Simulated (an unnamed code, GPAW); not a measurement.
# CdF2 (model structure): what the settings do to the optical spectrum

How far do the settings move the optical read-outs of CdF2 (model structure)? The cell was made here by substitution or stacking, whether or not such a phase is known. The cell is first relaxed with the unnamed code.

Main program and level: GPAW 26.7.0; DFT, PBE, plane-wave PAW (GPAW data sets), scalar-relativistic, RPA, optical limit.

## 1. Starting point

The cell holds 3 atoms: 1 Cd and 2 F. Its edges and angles: a = 3.128 Å, b = 3.128 Å, c = 28.211 Å, α = 90.0°, β = 90.0°, γ = 90.0°. All Cl replaced by F in a single layer of CdCl2. Vacuum lies along c. The height across the vacuum is the one that the program set for its solve, not the one typed.

## 2. Relaxation

Spectra hang on bond lengths, so the cell is first brought to its minimum.

This step: DFT, PBE, plane-wave PAW, default files, scalar-relativistic, relaxation (unnamed code).

input.yaml

```yaml
crystal:
  lattice:
    - [3.12810118, 0.0, 0.0]
    - [0.0, 3.12810118, 0.0]
    - [0.0, 0.0, 18.87485745]
  atoms:
    - { symbol: Cd, position: [0.0, 0.0, 0.5] }
    - { symbol: F, position: [0.5, 0.0, 0.44157016] }
    - { symbol: F, position: [0.0, 0.5, 0.55842984] }
  periodic: [true, true, false]
kpoints:
  mp_grid: { grid: [7, 7, 1] }
scf:
  occupations: { method: fermi_dirac, width: 0.05 }
hamiltonian:
  xc: pbe
output:
  forces: true
  stress: true
relax:
  f_tol: 0.02
  max_steps: 50
  cell: {}
```

Launch:

```
> dft run input.yaml --threads 1 --pin off --max-ram 4096MiB --backend cpu --events-out ev --progress --plain --runs-dir out
```

Numbers of over 12 decimals in the logs are rounded to 6 here.

Log:

```text
[...]
--- Relaxed structure (13 steps of the walk, 13 accepted, 4 SCFs on fresh bases) ---
  F+E_penalty+E_count = -9871.50708530 eV   max|allowed force component| = 1.375e-3 eV/Å   (the final SCF, on the basis selected at the relaxed cell)
  cell:  # Å, volume = 420.7499 Å³
    - [3.861887, 0, 0]
    - [0, 3.861887, 0.0]
    - [0, 0.0, 28.211420]
  atoms:
    - { symbol: Cd, position: [0, 0, 0.334525] }
    - { symbol: F, position: [0.500000, 0, 0.301332] }
    - { symbol: F, position: [0, 0.500000, 0.367718] }
[key lines of the parts left out:]
SCF converged after 6 iterations
Free energy (F): -9871.507085 eV
Fermi energy:    -6.473575 eV
P = ½ c Tr σ = 0.0129 N/m
```

Wall time 75 s (1 thread of Arm Neoverse V2, shared host); peak memory 0.47 GiB.

With the open boundary the program solves in a cell lengthened to 28.2 Å along the normal; volumes below are of that cell.

Relaxation path:

| step | energy less that of the first step (eV) | largest force component (eV/Å) | volume (Å³) |
| --- | --- | --- | --- |
| 1 | 0.0000 | 4.5251 | 276.05 |
| 2 | -1.4026 | 1.2588 | 303.74 |
| 3 | -1.6333 | 0.3303 | 326.29 |
| 4 | -1.6527 | 0.0777 | 342.06 |
| 5 | -1.6558 | 0.0499 | 339.14 |
| 6 | -1.6564 | 0.0001 | 338.69 |
| 7* | -1.8131 | 0.0069 | 338.69 |
| 8 | -1.8888 | 0.0023 | 359.68 |
| 9 | -1.9148 | 0.0601 | 391.03 |
| 10 | -1.9150 | 0.0193 | 391.43 |
| 11 | -1.9149 | 0.0002 | 391.59 |
| 12* | -1.9861 | 0.0001 | 391.59 |
| 13 | -1.9943 | 0.0237 | 413.59 |
| 14 | -1.9924 | 0.0004 | 417.28 |
| 15* | -2.0088 | 0.0003 | 417.28 |
| 16 | -2.0078 | 0.0014 | 420.75 |
| 17* | -2.0093 | 0.0014 | 420.75 |

Relaxation steps marked * repeat the geometry before them on a plane-wave basis chosen anew for their cell, so energy and pressure can jump there.

The run keeps the 8 symmetry operations that it works with, so distortions that break them were not tested.

| cell as run | before | after | change |
| --- | --- | --- | --- |
| a (Å) | 3.128 | 3.862 | +23.5 % |
| b (Å) | 3.128 | 3.862 | +23.5 % |

The atoms that moved most (Å, along periodic axes as changes of fractional coordinates times the final cell, across vacuum about the mean position):

| atom | dx | dy | dz | length |
| --- | --- | --- | --- | --- |
| F3 | 0.000 | 0.000 | -0.166 | 0.166 |
| F2 | 0.000 | 0.000 | 0.166 | 0.166 |

Final coordinates:

```
Cd F
1.0
     3.86189    0.00000    0.00000
     0.00000    3.86189    0.00000
     0.00000    0.00000   28.21142
Cd F
1 2
Direct
  0.00000 0.00000 0.33453
  0.50000 0.00000 0.30133
  0.00000 0.50000 0.36772
```

The relaxation ends with a largest force component of 0.0014 eV/Å.

## 3. Ground state

First the ground state: is it a metal or has it a gap?

This step: DFT, PBE, plane-wave PAW (GPAW data sets), scalar-relativistic, ground state (GPAW 26.7.0).

The cell differs from the one that the last finished run ended in (c 28.211 → 18.875 Å).

gs.py

```python
from ase import Atoms
from ase.dft.bandgap import bandgap
from gpaw import GPAW, PW, FermiDirac

atoms = Atoms(['Cd', 'F', 'F'],
              cell=[[3.861886697500, 0.000000000000, 0.000000000000],
                    [0.000000000000, 3.861886697500, 0.000000000000],
                    [0.000000000000, 0.000000000000, 18.874857450000]],
              scaled_positions=[[1.000000000000, 1.000000000000, 0.500000000000],
                                [0.500000000000, 0.000000000000, 0.450388016400],
                                [0.000000000000, 0.500000000000, 0.549611983600]],
              pbc=[True, True, False])
atoms.calc = GPAW(mode=PW(400), xc='PBE', kpts={'size': (6, 6, 1), 'gamma': True},
                  occupations=FermiDirac(0.05), maxiter=150, txt='gs.txt')
print('energy (eV)', atoms.get_potential_energy())
print('Fermi level (eV)', atoms.calc.get_fermi_level())
print('valence electrons', atoms.calc.get_number_of_electrons())
print('gap (eV)', bandgap(atoms.calc, output=None)[0])
print('direct gap (eV)', bandgap(atoms.calc, direct=True, output=None)[0])
atoms.calc.write('gs.gpw')
```

Launch:

```
> OMP_NUM_THREADS=1 python gs.py
```

Log:

```text
__  _  _
 | _ |_)|_||  |
 |__||  | ||/\| - 26.7.0

Versions:
  Python: 3.12.14
  ASE:    3.29.0
  Numpy:  2.5.5
  Scipy:  1.18.1
  Libxc:  7.0.0

Input parameters:
  mode=PW(ecut=400.0),
  kpts=MonkhorstPack(size=(6, 6, 1), gamma=True),
  maxiter=150,
  occupations=Occupations(name='fermi-dirac', width=0.05, fixmagmom=False),
  xc=XC(name='PBE')

Diagonalizing LCAO Hamiltonian
Converting LCAO to pw mode
   .--------.
[...]
|         15 |         1.190 |     0.000 |
|         16 |         1.817 |     0.000 |

Gap: 3.766 eV
Transition (v -> c):
  (s=0, k=2, n=12, [0.17, 0.17, 0.00]) -> (s=0, k=0, n=13, [0.00, 0.00, 0.00])
Direct/indirect transitions are different
Direct gap: 3.903 eV
Transition at: (s=0, k=0, n=12, [0.00, 0.00, 0.00])
vacuum-level: 1.447  # V

--- standard output ---
energy (eV) -8.072911
Fermi level (eV) -5.724885
valence electrons 26.0
gap (eV) 3.766208
direct gap (eV) 3.902758
[key lines of the parts left out:]
Converged in 9 steps
Free energy:      -8.072911
dipole moment: (0.858693, 0.858693, -0.000041)  # |e|*Ang
```

Read-outs, printed or worked out from the files:

| Item | Value |
| --- | --- |
| energy | -8.073 eV |
| Fermi energy | -5.725 eV |
| gap on the k-mesh | 3.766 eV |
| direct gap on the mesh | 3.903 eV |
| electrons | 26 |

There is a gap, 3.77 eV on this mesh (points off the mesh can give less), so no carriers' term is needed.

## 4. Bands for the response

The response needs many more empty bands than the density does.

This step: DFT, PBE, plane-wave PAW (GPAW data sets), scalar-relativistic, bands at fixed density (GPAW 26.7.0).

nscf.py

```python
from ase.dft.bandgap import bandgap
from gpaw import GPAW, FermiDirac

calc = GPAW('gs.gpw').fixed_density(kpts={'size': (16, 16, 1), 'gamma': True}, nbands=62, convergence={'bands': 56},
                                    occupations=FermiDirac(0.001), txt='nscf.txt')
print('gap (eV)', bandgap(calc, output=None)[0])
print('direct gap (eV)', bandgap(calc, direct=True, output=None)[0])
print('top band over the Fermi level (eV)', min(calc.get_eigenvalues(kpt=k)[55] for k in range(len(calc.get_ibz_k_points()))) - calc.get_fermi_level())
calc.write('full.gpw', mode='all')
```

Launch:

```
> OMP_NUM_THREADS=1 python nscf.py
```

Log:

```text
Diagonalizing LCAO Hamiltonian
Converting LCAO to pw mode
convergence criteria:
- Maximum integral of absolute [eigenst]ate change: 4e-08 eV^2 / valence electron
maximum number of iterations: 150

SCF iterations
|iter     |      energy | eigst |  dens |
|iter:   1||             | +3.51 |       |
|iter:   2||             | +2.11 |       |
|iter:   3||             | +1.04 |       |
[...]
|iter:  12||             | -6.83 |       |
|iter:  13||             | -7.31 |       |
|iter:  14||             | -7.73c|       |
SCF steps: 14
  __  _  _
 | _ |_)|_||  |
 |__||  | ||/\| - 26.7.0

Versions:
  Python: 3.12.14
  ASE:    3.29.0
  Numpy:  2.5.5
  Scipy:  1.18.1
  Libxc:  7.0.0

Input parameters:
  mode=PW(ecut=400.0),
  convergence={'bands': 56},
  gpts=array([18, 18, 90]),
  kpts=MonkhorstPack(size=(16, 16, 1), gamma=True),
  maxiter=150,
  nbands=62,
  occupations=Occupations(name='fermi-dirac', width=0.001, fixmagmom=False),
  parallel={},
  xc=XC(name='PBE')

--- standard output ---
gap (eV) 3.767275
direct gap (eV) 3.902758
top band over the Fermi level (eV) 21.199890
```

Numbers from this step:

```
gap on the k-mesh : 3.767 eV
```

## 5. Dielectric function, RPA

Local fields let the induced charge screen the field inside the cell, which as a rule lowers ε, most along directions where the density is uneven.

This step: DFT, PBE, plane-wave PAW (GPAW data sets), scalar-relativistic, RPA, optical limit (GPAW 26.7.0).

df.py

```python
from gpaw.response.df import DielectricFunction

df = DielectricFunction('full.gpw', frequencies={'type': 'nonlinear', 'domega0': 0.03, 'omega2': 8},
                        ecut=50,
                        eta=0.2,
                        nbands=56,
                        truncation='2D',
                        txt='df.txt')
for direction in ['x', 'z']:
    df.get_polarizability(xc='RPA', direction=direction, filename=f'df_{direction}.csv')
```

Launch:

```
> OMP_NUM_THREADS=1 python df.py
```

Log:

```text
Using integrator: PointIntegrator
NonLinearFrequencyDescriptor(from 0.000 to 44.519 eV, 450 points)
Nonperiodic BCs:  [False False  True]
Using integrator: PointIntegrator
NonLinearFrequencyDescriptor(from 0.000 to 44.519 eV, 450 points)
Nonperiodic BCs:  [False False  True]

Calculating chi0 body with:
    Ground state adapter containing:
    Number of spins: 1
    Number of kpoints: 256
    Number of irreducible kpoints: 45
    Number of completely occupied states: 13
    Number of partially occupied states: 13

    Linear response parametrization:
    q_c: [0.0, 0.0, 0.0]
[...]
Calculating chi0 optical extensions with:
    Ground state adapter containing:
    Number of spins: 1
    Number of kpoints: 256
    Number of irreducible kpoints: 45
    Number of completely occupied states: 13
    Number of partially occupied states: 13

    Linear response parametrization:
    Number of frequency points: 450
    Planewave cutoff: 50.0
    Number of bands: 56
    Number of planewaves: 201
    Broadening (eta): 0.2
Integrating chi0 head and wings.

Symmetries of q_c:
    Direct symmetries (Uq -> q): 8
    Indirect symmetries (TUq -> q): 8
In total 16 allowed symmetries.

45 groups of equivalent kpoints. 82.421875% reduction.

Integral kind: spectral function wings
```

Numbers from this step:

| Property | Result |
| --- | --- |
| static polarisability along x | 0.3734 Å |
| strongest absorbance peak | 13.83 eV |
| peak absorbance | 3.164 % |

Values under the direct gap are tails of Lorentzian lines. The absorbance of the free sheet, E ∥ x by photon energy; read off at these points:

| photon energy (eV) | absorbance of the free sheet, E ∥ x (%) |
| --- | --- |
| 0.00 | 0 |
| 0.50 | 5.0e-4 |
| 1.00 | 0.00211 |
| 1.50 | 0.00523 |
| 2.00 | 0.0108 |
| 2.50 | 0.0214 |
| 3.00 | 0.0446 |
| 3.50 | 0.118 |
| 4.00 | 0.643 |
| 4.50 | 1.12 |
| 5.00 | 1.17 |
| 5.50 | 1.28 |
| 6.00 | 1.35 |
| 6.50 | 1.51 |
| 6.71 | 1.68 |
| 7.00 | 1.56 |
| 7.50 | 1.39 |
| 8.00 | 1.20 |
| 8.50 | 1.45 |
| 9.00 | 1.60 |
| 9.50 | 2.07 |
| 10.00 | 2.48 |
| 10.50 | 2.49 |
| 10.88 | 2.54 |
| 11.00 | 2.50 |
| 11.50 | 2.24 |
| 12.00 | 2.38 |
| 12.50 | 2.44 |
| 13.00 | 2.44 |
| 13.50 | 3.02 |
| 13.86 | 3.16 |
| 14.00 | 3.06 |
| 14.50 | 2.47 |
| 15.00 | 2.31 |
| 15.50 | 2.44 |
| 16.00 | 2.28 |
| 16.50 | 2.31 |
| 17.00 | 2.19 |
| 17.50 | 2.22 |
| 18.00 | 2.34 |
| 18.50 | 2.36 |
| 19.00 | 2.15 |
| 19.50 | 2.06 |

The most distinct maxima of the absorbance of the free sheet, E ∥ x lie at 6.71 and 13.86 eV, the highest at 13.9 eV. 

## 6. Broadening, 0.02 eV

The broadening is typed; it stands in for lifetimes and for the finite mesh, and it sets peak heights.

Changes to df.py since step 5:

```diff
@@ -4,3 +4,3 @@
                         ecut=50,
-                        eta=0.2,
+                        eta=0.02,
                         nbands=56,
@@ -8,3 +8,3 @@
                         txt='df.txt')
-for direction in ['x', 'z']:
+for direction in ['x']:
     df.get_polarizability(xc='RPA', direction=direction, filename=f'df_{direction}.csv')
```

Launch:

```
> OMP_NUM_THREADS=1 python df.py
```

Log:

```text
Using integrator: PointIntegrator
NonLinearFrequencyDescriptor(from 0.000 to 44.519 eV, 450 points)
Nonperiodic BCs:  [False False  True]
Using integrator: PointIntegrator
NonLinearFrequencyDescriptor(from 0.000 to 44.519 eV, 450 points)
Nonperiodic BCs:  [False False  True]

Calculating chi0 body with:
    Ground state adapter containing:
    Number of spins: 1
    Number of kpoints: 256
    Number of irreducible kpoints: 45
    Number of completely occupied states: 13
    Number of partially occupied states: 13

    Linear response parametrization:
    q_c: [0.0, 0.0, 0.0]
[...]
Calculating chi0 optical extensions with:
    Ground state adapter containing:
    Number of spins: 1
    Number of kpoints: 256
    Number of irreducible kpoints: 45
    Number of completely occupied states: 13
    Number of partially occupied states: 13

    Linear response parametrization:
    Number of frequency points: 450
    Planewave cutoff: 50.0
    Number of bands: 56
    Number of planewaves: 201
    Broadening (eta): 0.02
Integrating chi0 head and wings.

Symmetries of q_c:
    Direct symmetries (Uq -> q): 8
    Indirect symmetries (TUq -> q): 8
In total 16 allowed symmetries.

45 groups of equivalent kpoints. 82.421875% reduction.

Integral kind: spectral function wings
```

Read-outs, printed or worked out from the files:

| Property | Result |
| --- | --- |
| static polarisability along x | 0.3737 Å |

The sum runs over mesh points 0.10 Å⁻¹ apart with no interpolation, so peaks are partly noise of the mesh and static values carry its error.

The absorbance of the free sheet has structure finer than the step of the table below, so its rows give means over 0.5 eV, whole bins alone (the curve runs from 0 to 19.9 eV). Peaks (eV: height): base run 6.71: 1.68, 13.86: 3.16; broadening, 0.02 eV 9.96: 2.89, 10.66: 2.89, 10.88: 2.97, 12.26: 2.84, 12.59: 3.01, 13.95: 4.13, 15.44: 2.82.

The runs together. The absorbance of the free sheet by photon energy; means over each step:

| photon energy (eV) | base run (%) | broadening, 0.02 eV (%) |
| --- | --- | --- |
| 0.5 | 5.4e-4 | 5.5e-5 |
| 1.0 | 0.00217 | 2.2e-4 |
| 1.5 | 0.00533 | 5.4e-4 |
| 2.0 | 0.0110 | 0.00111 |
| 2.5 | 0.0219 | 0.00221 |
| 3.0 | 0.0462 | 0.00472 |
| 3.5 | 0.131 | 0.0146 |
| 4.0 | 0.645 | 0.727 |
| 4.5 | 1.11 | 1.30 |
| 5.0 | 1.17 | 1.24 |
| 5.5 | 1.26 | 1.29 |
| 6.0 | 1.35 | 1.34 |
| 6.5 | 1.54 | 1.72 |
| 7.0 | 1.57 | 1.61 |
| 7.5 | 1.39 | 1.42 |
| 8.0 | 1.23 | 1.06 |
| 8.5 | 1.45 | 1.50 |
| 9.0 | 1.63 | 1.56 |
| 9.5 | 2.06 | 2.11 |
| 10.0 | 2.44 | 2.63 |
| 10.5 | 2.49 | 2.61 |
| 11.0 | 2.47 | 2.61 |
| 11.5 | 2.27 | 2.16 |
| 12.0 | 2.39 | 2.47 |
| 12.5 | 2.42 | 2.44 |
| 13.0 | 2.49 | 2.34 |
| 13.5 | 3.01 | 3.29 |
| 14.0 | 3.01 | 3.25 |
| 14.5 | 2.47 | 2.36 |
| 15.0 | 2.31 | 2.24 |
| 15.5 | 2.42 | 2.51 |
| 16.0 | 2.29 | 2.24 |
| 16.5 | 2.28 | 2.36 |
| 17.0 | 2.19 | 2.15 |
| 17.5 | 2.24 | 2.21 |
| 18.0 | 2.34 | 2.39 |
| 18.5 | 2.33 | 2.44 |
| 19.0 | 2.16 | 2.13 |
| 19.5 | 2.06 | 2.06 |

The static polarisability hardly moves (0.3734 to 0.3737 Å).

## 7. Scissors of 2 eV

The gap is opened by hand; the transitions move up and the static response falls.

Changes to df.py since step 6:

```diff
@@ -4,5 +4,6 @@
                         ecut=50,
-                        eta=0.02,
+                        eta=0.2,
                         nbands=56,
                         truncation='2D',
+                        eshift=2,
                         txt='df.txt')
```

Launch:

```
> OMP_NUM_THREADS=1 python df.py
```

Log:

```text
Using integrator: PointIntegrator
NonLinearFrequencyDescriptor(from 0.000 to 44.519 eV, 450 points)
Nonperiodic BCs:  [False False  True]
Using integrator: PointIntegrator
NonLinearFrequencyDescriptor(from 0.000 to 44.519 eV, 450 points)
Nonperiodic BCs:  [False False  True]

Calculating chi0 body with:
    Ground state adapter containing:
    Number of spins: 1
    Number of kpoints: 256
    Number of irreducible kpoints: 45
    Number of completely occupied states: 13
    Number of partially occupied states: 13

    Linear response parametrization:
    q_c: [0.0, 0.0, 0.0]
[...]
Calculating chi0 optical extensions with:
    Ground state adapter containing:
    Number of spins: 1
    Number of kpoints: 256
    Number of irreducible kpoints: 45
    Number of completely occupied states: 13
    Number of partially occupied states: 13

    Linear response parametrization:
    Number of frequency points: 450
    Planewave cutoff: 50.0
    Number of bands: 56
    Number of planewaves: 201
    Broadening (eta): 0.2
Integrating chi0 head and wings.

Symmetries of q_c:
    Direct symmetries (Uq -> q): 8
    Indirect symmetries (TUq -> q): 8
In total 16 allowed symmetries.

45 groups of equivalent kpoints. 82.421875% reduction.

Integral kind: spectral function wings
```

This step gave:

* static polarisability along x: 0.3001 Å
* strongest absorbance peak: 15.81 eV
* peak absorbance: 3.611 %

The runs together. Absorbance of the free sheet against photon energy; read off at these points:

| photon energy (eV) | base run (%) | scissors of 2 eV (%) |
| --- | --- | --- |
| 0.00 | 0 | 0 |
| 0.50 | 5.0e-4 | 2.0e-4 |
| 1.00 | 0.00211 | 8.3e-4 |
| 1.50 | 0.00523 | 0.00196 |
| 2.00 | 0.0108 | 0.00370 |
| 2.50 | 0.0214 | 0.00628 |
| 3.00 | 0.0446 | 0.0101 |
| 3.50 | 0.118 | 0.0160 |
| 4.00 | 0.643 | 0.0254 |
| 4.50 | 1.12 | 0.0421 |
| 5.00 | 1.17 | 0.0778 |
| 5.50 | 1.28 | 0.189 |
| 6.00 | 1.35 | 0.965 |
| 6.50 | 1.51 | 1.61 |
| 6.71 | 1.68 | 1.60 |
| 7.00 | 1.56 | 1.64 |
| 7.50 | 1.39 | 1.73 |
| 8.00 | 1.20 | 1.80 |
| 8.50 | 1.45 | 1.97 |
| 9.00 | 1.60 | 2.00 |
| 9.50 | 2.07 | 1.76 |
| 10.00 | 2.48 | 1.51 |
| 10.50 | 2.49 | 1.79 |
| 10.88 | 2.54 | 1.90 |
| 11.00 | 2.50 | 1.96 |
| 11.50 | 2.24 | 2.50 |
| 12.00 | 2.38 | 2.97 |
| 12.50 | 2.44 | 2.96 |
| 13.00 | 2.44 | 2.95 |
| 13.50 | 3.02 | 2.64 |
| 13.86 | 3.16 | 2.76 |
| 14.00 | 3.06 | 2.78 |
| 14.50 | 2.47 | 2.83 |
| 15.00 | 2.31 | 2.82 |
| 15.50 | 2.44 | 3.46 |
| 15.83 | 2.36 | 3.61 |
| 16.00 | 2.28 | 3.48 |
| 16.50 | 2.31 | 2.80 |
| 17.00 | 2.19 | 2.62 |
| 17.50 | 2.22 | 2.76 |
| 18.00 | 2.34 | 2.56 |
| 18.50 | 2.36 | 2.60 |
| 19.00 | 2.15 | 2.46 |
| 19.50 | 2.06 | 2.48 |

The static polarisability goes from 0.373 to 0.300 Å and the strongest peak goes from 13.8 to 15.8 eV.

(Part 1 of 2 ends here.)

[Machine, clock and banner lines and Python warnings are left out of the logs.]

[Logs are printed without paths, hosts, clocks, repeated set-up lines and the standing remarks that a program may print on its own settings, such as how far it seeks lower states.]

[Hosts, paths, dates, database ids (printed as entryN), source tags and the programs' standing remarks are cut or masked in the printed files.]
